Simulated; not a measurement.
**ESR parameters of MnV2O6**

Wanted: g, the zero-field splitting and the hyperfine couplings of MnV2O6.

Program: an electronic-structure code. Level of theory: DFT, PBE+U, plane-wave PAW, PAW set soft_2, collinear spin, scalar-relativistic. Results are calculated unless marked as measured.

## 1. The starting structure

Symmetry: C2/m, No. 12, monoclinic system. Conventional cell: a = 9.289 Å, b = 3.535 Å, c = 6.763 Å, α = 90.00°, β = 112.64°, γ = 90.00°. Nearest to Mn lie 6 O at 2.09 to 2.23 Å. V has 5 O at 1.67 to 2.09 Å nearest. O has 3 V at 1.86 to 2.09 Å nearest. O has 1 V at 1.67 Å and 1 Mn at 2.09 Å nearest. O has 1 V at 1.68 Å and 2 Mn at 2.23 Å nearest. Farther neighbours and most contacts between anions are not listed.

The structure is an entry of the Crystallography Open Database.

The primitive cell that is run holds one Mn ion, whose images are parallel to it.

## 2. Spin density and spin-orbit coupling

One collinear run gives the spin density, also at the nuclei; a second pass then couples the two spin channels by spin-orbit coupling for several directions of the moment, which gives orbital moments and direction energies. U = 4 eV on Mn is meant to offset the tendency of semilocal functionals to spread the spin.

Contents of input.yaml:

```yaml
crystal:
  lattice:
    - [4.6445, -1.7675, 0.0]
    - [4.6445, 1.7675, 0.0]
    - [-2.6033475379, 0.0, 6.2418547401]
  atoms:
    - { symbol: Mn, position: [0.0, 0.0, 0.0], spin: 5.0 }
    - { symbol: V, position: [0.1906, 0.1906, 0.6476] }
    - { symbol: V, position: [0.8094, 0.8094, 0.3524] }
    - { symbol: O, position: [0.3061, 0.3061, 0.436] }
    - { symbol: O, position: [0.6939, 0.6939, 0.564] }
    - { symbol: O, position: [0.0344, 0.0344, 0.7116] }
    - { symbol: O, position: [0.9656, 0.9656, 0.2884] }
    - { symbol: O, position: [0.343, 0.343, 0.8841] }
    - { symbol: O, position: [0.657, 0.657, 0.1159] }
magnetization:
  spin_polarized: true
kpoints:
  mp_grid: { grid: [6, 6, 3] }
scf:
  lower_state_search: "off"
  occupations: { method: fermi_dirac, width: 0.01 }
hamiltonian:
  xc: pbe
  hubbard: [{ species: Mn, l: d, u_eff: 4 }]
output:
  efg:
    contact_densities: true
    quadrupole_moments_barn: { Mn: 0.33, V: -0.052, O: -0.02558 }
  forces: true
  eigenstates:
    nscf_kmesh: { grid: [6, 6, 3] }
    top_band: c54
    magnetocrystalline_anisotropy:
      directions:
# [... lines on directions and stored grids left out ...]
```

Launch:

```
$ dft run input.yaml --threads 2 --pin off --max-ram 5120MiB --backend cpu --events-out ev --progress --plain --runs-dir out
```

Numbers of over 12 decimals in the logs are rounded to 6 here.

What it wrote:

```text
[...]
Engine: dft, aarch64-unknown-linux-gnu
Pseudopotentials: kind: paw
Pseudopotential: Mn, paw, valence charge 15, recommended cutoff 420 eV (normal), Mn.paw
Pseudopotential: V, paw, valence charge 13, recommended cutoff 420 eV (normal), V.paw
Pseudopotential: O, paw, valence charge 6, recommended cutoff 420 eV (normal), O.paw
Functional definition: PBE
  parameter kappa = 0.804
  parameter beta = 0.066725
  exchange = pbe_x(kappa = kappa, mu = beta*pi^2/3)
  correlation = pbe_c(beta = beta)
Crystal: 9 atoms, lattice volume = 102.481 Å³
Basis set: ecut = 420 eV, 1999 PW (Γ), exchange–correlation on 72×72×96 points (8 copies of the dense FFT grid, shifted against one another)
Bands: 50, of which v1, the nominal top of the filled ones, is band 39 counted from 1 (38 counted from 0)
Symmetry: 4 space group operations
Space group: C2/m (ITA 12), of the structure as read, at distance tolerance 4.7e-5 Å
Magnetic group: BNS 12.58 (UNI 65), of the structure as read, at distance tolerance 4.7e-5 Å
k-points: 34 of 108
Non-local potential: Mn, projectors of the file, l = 0: 3, l = 1: 2, l = 2: 3, l = 3: 1
Non-local potential: V, projectors of the file, l = 0: 3, l = 1: 2, l = 2: 3, l = 3: 1
Non-local potential: O, projectors of the file, l = 0: 2, l = 1: 2, l = 2: 1
PAW form: soft (Blöchl's): semilocal exchange-correlation on the pseudo side does not see the compensation charge
PAW one-centre angular grid: Mn, 590 points (default); XC on 64 Gauss nodes
PAW one-centre angular grid: V, 590 points (default); XC on 64 Gauss nodes
PAW one-centre angular grid: O, 110 points (default); XC on 64 Gauss nodes
Initial density: superposition of atomic densities (chi_scale 0.1, normalization cell, long waves kept (reshape's long-wave potential 0.19 eV rms))
Starting moments: Σ|m| = 5 μB on 1 of 9 sites
Initial wavefunctions: pseudopotential atomic-orbital guess
Functional: x = pbe(κ = 0.804, μ = 0.219515), c = pbe(β = 0.066725)
SCF iter   1: F=—  HF=-13135.234772 eV  |F-HF|=—  |Δ(HF+E_count)|=         —  Δρ=6.53e-2 (↑6.53e-2 ↓4.99e-2)  dr2=1.18e1  dr2_m=1.43e-1  M=5.000 μB ∫|m|=5.000 μB  β_m=0.30  ethr=3.10e-3  ⟨swp⟩=6.1  Hψ=11142  notcnv=0  defer=1
preconditioner: auto → Resta (q_TF=auto, 2.601 Å⁻¹)  ε∞=8.6  [insulator: Δε(μ)=1.232 eV  Ē_g=9.665 eV  σ=0.010 eV  W_gap=1.00  n_scr=28 (ndim 8)  ℏωp=26.7 eV  f_vac=0.000  D(μ)=0.00/eV (n_scr^D=0)  ε∞_Penn≈8.6]
spin=Collinear: Resta preconditioning applied to the charge; magnetization (m = ρ↑ − ρ↓) channel mixes plain (no charge-response kernel on spin).
SCF iter   2: F=—  HF=-13132.945333 eV  |F-HF|=—  |Δ(HF+E_count)|=    2.29e0  Δρ=3.49e-2 (↑3.49e-2 ↓2.40e-2)  dr2=3.46e0  dr2_m=6.25e-2  M=5.000 μB ∫|m|=5.004 μB  β_m=0.30  ethr=3.10e-3  ⟨swp⟩=2.5  Hψ=7233  notcnv=0  defer=257
SCF iter   3: F=—  HF=-13132.122051 eV  |F-HF|=—  |Δ(HF+E_count)|=   8.23e-1  Δρ=1.36e-2 (↑1.36e-2 ↓1.25e-2)  dr2=6.57e-1  dr2_m=1.14e-2  M=5.000 μB ∫|m|=5.029 μB  β_m=0.30  ethr=3.10e-3  ⟨swp⟩=2.5  Hψ=8831  notcnv=0  defer=347
SCF iter   4: F=—  HF=-13132.009867 eV  |F-HF|=—  |Δ(HF+E_count)|=   1.12e-1  Δρ=9.13e-3 (↑9.13e-3 ↓7.17e-3)  dr2=1.22e-1  dr2_m=1.34e-2  M=5.000 μB ∫|m|=5.054 μB  β_m=0.30  ethr=8.54e-4  ⟨swp⟩=2.6  Hψ=6011  notcnv=0  defer=348
SCF iter   5: F=—  HF=-13132.040509 eV  |F-HF|=—  |Δ(HF+E_count)|=   3.06e-2  Δρ=4.06e-3 (↑4.06e-3 ↓3.01e-3)  dr2=1.91e-2  dr2_m=6.63e-3  M=5.000 μB ∫|m|=5.060 μB  β_m=0.30  ethr=1.58e-4  ⟨swp⟩=2.5  Hψ=6044  notcnv=0  defer=348
Mixer restart at iter 5: flushing history
spin-set hold released at iteration 5 (the charge has settled, or the pull on large starting moments outlasts its swing): the magnetisation degrees of freedom join the quasi-Newton model from the next iteration; the mixer history was flushed
SCF iter   6: F=—  HF=-13132.041695 eV  |F-HF|=—  |Δ(HF+E_count)|=   1.19e-3  Δρ=2.69e-3 (↑2.69e-3 ↓2.65e-3)  dr2=1.11e-2  dr2_m=3.99e-3  M=5.000 μB ∫|m|=5.073 μB  β_m=0.52  ethr=2.48e-5  ⟨swp⟩=2.5  Hψ=6099  notcnv=0  defer=348
SCF iter   7: F=—  HF=-13132.051035 eV  |F-HF|=—  |Δ(HF+E_count)|=   9.34e-3  Δρ=2.01e-3 (↑2.01e-3 ↓9.05e-4)  dr2=6.81e-3  dr2_m=1.09e-3  M=5.000 μB ∫|m|=5.102 μB  β_m=0.64  ethr=1.44e-5  ⟨swp⟩=2.1  Hψ=5141  notcnv=0  defer=348
SCF iter   8: F=—  HF=-13132.055452 eV  |F-HF|=—  |Δ(HF+E_count)|=   4.42e-3  Δρ=1.85e-3 (↑1.52e-3 ↓1.85e-3)  dr2=1.27e-2  dr2_m=1.27e-4  M=5.000 μB ∫|m|=5.115 μB  β_m=0.50  ethr=8.84e-6  ⟨swp⟩=2.9  Hψ=5574  notcnv=0  defer=348
SCF iter   9: F=—  HF=-13132.054686 eV  |F-HF|=—  |Δ(HF+E_count)|=   7.66e-4  Δρ=3.93e-4 (↑3.93e-4 ↓2.99e-4)  dr2=4.95e-4  dr2_m=4.32e-5  M=5.000 μB ∫|m|=5.127 μB  β_m=0.75  ethr=8.84e-6  ⟨swp⟩=2.6  Hψ=5134  notcnv=0  defer=348
SCF iter  10: F=—  HF=-13132.055123 eV  |F-HF|=—  |Δ(HF+E_count)|=   4.37e-4  Δρ=2.00e-4 (↑2.00e-4 ↓1.71e-4)  dr2=1.34e-4  dr2_m=1.36e-6  M=5.000 μB ∫|m|=5.133 μB  β_m=0.64  ethr=6.43e-7  ⟨swp⟩=2.0  Hψ=5153  notcnv=0  defer=348
SCF iter  11: F=—  HF=-13132.055115 eV  |F-HF|=—  |Δ(HF+E_count)|=   7.96e-6  Δρ=6.67e-5 (↑6.67e-5 ↓5.48e-5)  dr2=9.99e-6  dr2_m=1.00e-6  M=5.000 μB ∫|m|=5.134 μB  β_m=0.80  ethr=1.74e-7  ⟨swp⟩=2.0  Hψ=4500  notcnv=0  defer=348
SCF iter  12: F=—  HF=-13132.055118 eV  |F-HF|=—  |Δ(HF+E_count)|=   2.59e-6  Δρ=2.61e-5 (↑2.61e-5 ↓1.83e-5)  dr2=1.81e-6  dr2_m=1.75e-7  M=5.000 μB ∫|m|=5.133 μB  β_m=0.90  ethr=1.30e-8  ⟨swp⟩=2.0  Hψ=5239  notcnv=0  defer=348
SCF iter  13: F=—  HF=-13132.055119 eV  |F-HF|=—  |Δ(HF+E_count)|=   1.44e-6  Δρ=8.32e-6 (↑8.32e-6 ↓7.94e-6)  dr2=1.88e-7  dr2_m=2.67e-8  M=5.000 μB ∫|m|=5.133 μB  β_m=0.95  ethr=2.35e-9  ⟨swp⟩=2.0  Hψ=4899  notcnv=0  defer=348
SCF iter  14: F=-13132.055119 eV  HF=-13132.055119 eV  |F-HF|=3.63e-8  |Δ(HF+E_count)|=   7.80e-8  Δρ=3.86e-6 (↑3.84e-6 ↓3.86e-6)  dr2=4.97e-8  dr2_m=1.79e-9  M=5.000 μB ∫|m|=5.133 μB  ethr=1.30e-10  ⟨swp⟩=14.3  Hψ=21738  notcnv=0
SCF 1 converged in 14 iterations: F = -13132.055119 eV  dr2 = 4.97e-8
  greatest PAW one-centre occupation: 1.004 electrons in one spin orbital (limit 2), on the Mn atom at site 0 (counted from 0), in its partial waves of l = 1
NSCF: frozen V_eff on 34 k-points
Magnetocrystalline anisotropy: 0 of 34 k-points coupled
Magnetocrystalline anisotropy: 34 of 34 k-points coupled
SCF converged after 14 iterations
Magnetization: 5.0000 μB (41.0000 up, 36.0000 down)
Absolute magnetization: 5.1370 μB (∫|ρ↑−ρ↓|, with the PAW one-centre terms)
Spin contamination: 0.0167 ħ² per cell (⟨S²⟩ above its minimum at these occupations)
Per-site moments (μB) at R_I (Å): [(4.128898, 0.863908), (0.091996, 0.687289), (0.091996, 0.687289), (0.00578648, 0.767073), (0.00578648, 0.767073), (-0.011723, 0.687289), (-0.011723, 0.687289), (-0.00820659, 0.692593), (-0.00820659, 0.692593)]
Free energy (F): -13132.055119 eV
Harris-Foulkes:  -13132.055119 eV  (|F-HF|=3.63e-8)
Internal energy: -13132.055119 eV  (E = F + TS)
E sigma→0 (E₀):  -13132.055119 eV
Fermi energy:    8.632519 eV
[...]
--- Forces (eV/Å), atoms counted from 1 ---
  atom   1  Mn     0.00000000     0.00000000     0.00000000
  atom   2  V      0.19309425     0.00000000    -0.08172183
  atom   3  V     -0.19309425    -0.00000000     0.08172183
  atom   4  O      0.06885164    -0.00000000    -0.09833539
  atom   5  O     -0.06885164     0.00000000     0.09833539
  atom   6  O     -0.45478578     0.00000000     0.03737203
  atom   7  O      0.45478578    -0.00000000    -0.03737203
  atom   8  O      0.10570586     0.00000000     0.11770914
  atom   9  O     -0.10570586    -0.00000000    -0.11770914
  max |Σ_I F_I| component: 2.78e-17 eV/Å
--- PAW observables at the nuclei: V_zz in 10²¹ V/m², potentials from the cell's mean, atoms counted from 1 ---
  atom   1  Mn V_zz =    -4.464443   η = 0.9921   by run symmetry: allowed   C_q = -35.6234 MHz
            electrostatic potential = -3027.662457 V   contact ρ = 87778.262875 e/Å³   contact ρ_s (e/Å³): all electrons -4.093724, valence +5.590704
[...]
atom   3  V  V_zz =    +4.841369   η = 0.7317   by run symmetry: allowed   C_q = -6.0873 MHz
            electrostatic potential = -2687.892325 V   contact ρ = 66018.591369 e/Å³   contact ρ_s (e/Å³): all electrons -0.028406, valence +0.200781
[...]
atom   6  O  V_zz =    -2.224624   η = 0.1563   by run symmetry: allowed   C_q = +1.3760 MHz
            electrostatic potential = -622.843602 V   contact ρ = 2159.407001 e/Å³   contact ρ_s (e/Å³): all electrons +0.300241, valence +0.270042
  atom   7  O  V_zz =    -2.224624   η = 0.1563   by run symmetry: allowed   C_q = +1.3760 MHz
            electrostatic potential = -622.843602 V   contact ρ = 2159.407001 e/Å³   contact ρ_s (e/Å³): all electrons +0.300241, valence +0.270042
  atom   8  O  V_zz =    -3.508880   η = 0.4873   by run symmetry: allowed   C_q = +2.1703 MHz
            electrostatic potential = -622.665122 V   contact ρ = 2159.286754 e/Å³   contact ρ_s (e/Å³): all electrons +0.604073, valence +0.570720
  atom   9  O  V_zz =    -3.508880   η = 0.4873   by run symmetry: allowed   C_q = +2.1703 MHz
            electrostatic potential = -622.665122 V   contact ρ = 2159.286754 e/Å³   contact ρ_s (e/Å³): all electrons +0.604073, valence +0.570720
--- Band table (eV; the first three rows and the last of 68) ---
[...]
Occupation matrices written to <dir>
```

Wall time 1.9 min (2 threads of Arm Neoverse V1, shared host); peak memory 0.89 GiB; 3.8 min of CPU time.

The cell carries 5.00 μB, S = 5/2 on each ion. Mn (atom 1) has 6 O at 2.09 to 2.23 Å round it and 4.13 μB in its sphere.

From the anisotropy table, summed over the spheres:

| direction | energy (meV) | orbital moment (μB) | on atom 1 (μB) |
| --- | --- | --- | --- |
| [1 0 0] | 0.0000 | -0.0040 | -0.0013 |
| [0 1 0] | 0.0055 | -0.0032 | -0.0011 |
| [0 0 1] | -0.0349 | -0.0039 | -0.0015 |
| [1 1 0] | 0.0028 | -0.0036 | -0.0012 |
| [1 0 1] | -0.0100 | -0.0036 | -0.0015 |
| [0 1 1] | -0.0147 | -0.0036 | -0.0013 |
| [1 1 1] | -0.0048 | -0.0035 | -0.0014 |

With g(n) = 2.0023 + L(n)/S, L and S summed over the cell's ions (S = 5/2), fitted to a symmetric tensor and averaged over the point group, the principal values are:

| g | axis x | axis y | axis z |
| --- | --- | --- | --- |
| 2.0006 | 0.74 | 0.00 | -0.67 |
| 2.0009 | 0.67 | 0.00 | 0.74 |
| 2.0010 | 0.00 | 1.00 | 0.00 |

The direction energies per ion, fitted to a tensor and divided by S(S − 1/2), give D = -0.0644 cm⁻¹ (-1.93 GHz), E = -97 MHz.

Isotropic hyperfine couplings from the spin density at the nuclei:

| atom | nucleus | atoms with this value | A_iso (MHz) |
| --- | --- | --- | --- |
| 1 | ⁵⁵Mn | 1 | -134.0 |
| 8 | ¹⁷O | 2 | -10.8 |
| 6 | ¹⁷O | 2 | -5.4 |
| 2 | ⁵¹V | 2 | -1.0 |
| 4 | ¹⁷O | 2 | -0.3 |

The ion's own value rests on core polarisation and comes out too small in this program at this level.

## 3. The ladder

No level is known beforehand to be right for these quantities, so the functional, U and numerical settings are varied. All functionals run on PAW datasets made for PBE.

Times are on 2 threads of Arm Neoverse V1, shared host.

| run | mesh | time | moment (μB) | g₁ | g₂ | g₃ | D (MHz) | A_iso ⁵⁵Mn (MHz) | A_iso ¹⁷O (MHz) |
| --- | --- | --- | --- | --- | --- | --- | --- | --- | --- |
| PBE+U Mn 4 eV | 6×6×3 | 1.9 min | 5.00 | 2.0006 | 2.0009 | 2.0010 | -1930 | -134.0 | -10.8 |
| PBE | 6×6×3 | 1.9 min | 5.00 | 1.9989 | 1.9995 | 2.0002 | -2570 | -124.6 | -12.9 |
| PBE+U Mn 2 eV | 6×6×3 | 1.9 min | 5.00 | 2.0001 | 2.0003 | 2.0008 | -1993 | -130.3 | -11.9 |
| PBE+U Mn 4 eV, cutoff 350 eV | 6×6×3 | 1.7 min | 5.00 | 2.0006 | 2.0009 | 2.0010 | -1912 | -134.2 | -10.8 |
| PBEsol+U Mn 4 eV | 6×6×3 | 2 min | 5.00 | 2.0006 | 2.0009 | 2.0010 | -1861 | -135.9 | -10.3 |

## 4. Results

```yaml
spin: S = 5/2 on Mn (as for Mn²⁺ high-spin d⁵), 6 O at 2.09 to 2.23 Å
g: 2.0006, 2.0009, 2.0010
d: -0.0644 cm⁻¹ (-1.93 GHz)
e: -97 MHz
a_iso_on_mn_atom_1: -134.0 MHz (⁵⁵Mn)
a_iso_on_o_atom_8: -10.8 MHz (¹⁷O)
a_iso_on_o_atom_6: -5.4 MHz (¹⁷O)
a_iso_on_v_atom_2: -1.0 MHz (⁵¹V)
```

What this shows: As a paramagnet of local spins, MnV2O6 has S = 5/2 on each ion and g = 2.0006, 2.0009, 2.0010, with D = -0.0644 cm⁻¹ (-1.93 GHz) (PBE+U Mn 4 eV); the run puts the contact coupling on Mn at -134 MHz. The shift from the free-electron value is small, as for a half-filled shell without orbital momentum. D < 0: the spin prefers the main axis. The mean g shift is -0.003 at U = 0 eV, -0.002 at U = 2 eV and -0.001 at U = 4 eV. The run with cutoff 350 eV moves g by less than 0.0001. Over the levels the principal g values move by up to 0.0017. Over the levels whose D holds up it spans -0.0857 cm⁻¹ (-2.57 GHz) to -0.0621 cm⁻¹ (-1.86 GHz). Orbital moments are counted in the atomic spheres alone. The contact coupling of a d ion comes from core polarisation, which the runs underestimate, at times by more than half, by the functional and perhaps by the program's treatment of the core; the orbital part of the hyperfine coupling isn't included. The parallel pattern is a device, not a claim about the crystal's order. In it the couplings also hold the fields sent by neighbouring ions, which cancel in part in other patterns, so they aren't those of a dilute ion. In a concentrated magnet the direction energies also hold anisotropic exchange, and the dipolar anisotropy, which can be as large as this, is left out, so the crystal's easy axis can differ.

[Logs are printed without paths, hosts, clocks, repeated set-up lines and the standing remarks that a program may print on its own settings, such as how far it seeks lower states.]

[Hosts, paths, dates, database ids (printed as entryN), source tags and the programs' standing remarks are cut or masked in the printed files.]

[A later check with an all-electron program, on Mn²⁺ in one crystal, gave about the same coupling, so for Mn the shortfall against experiment is probably not the program's treatment of the core; other ions were not checked so.]
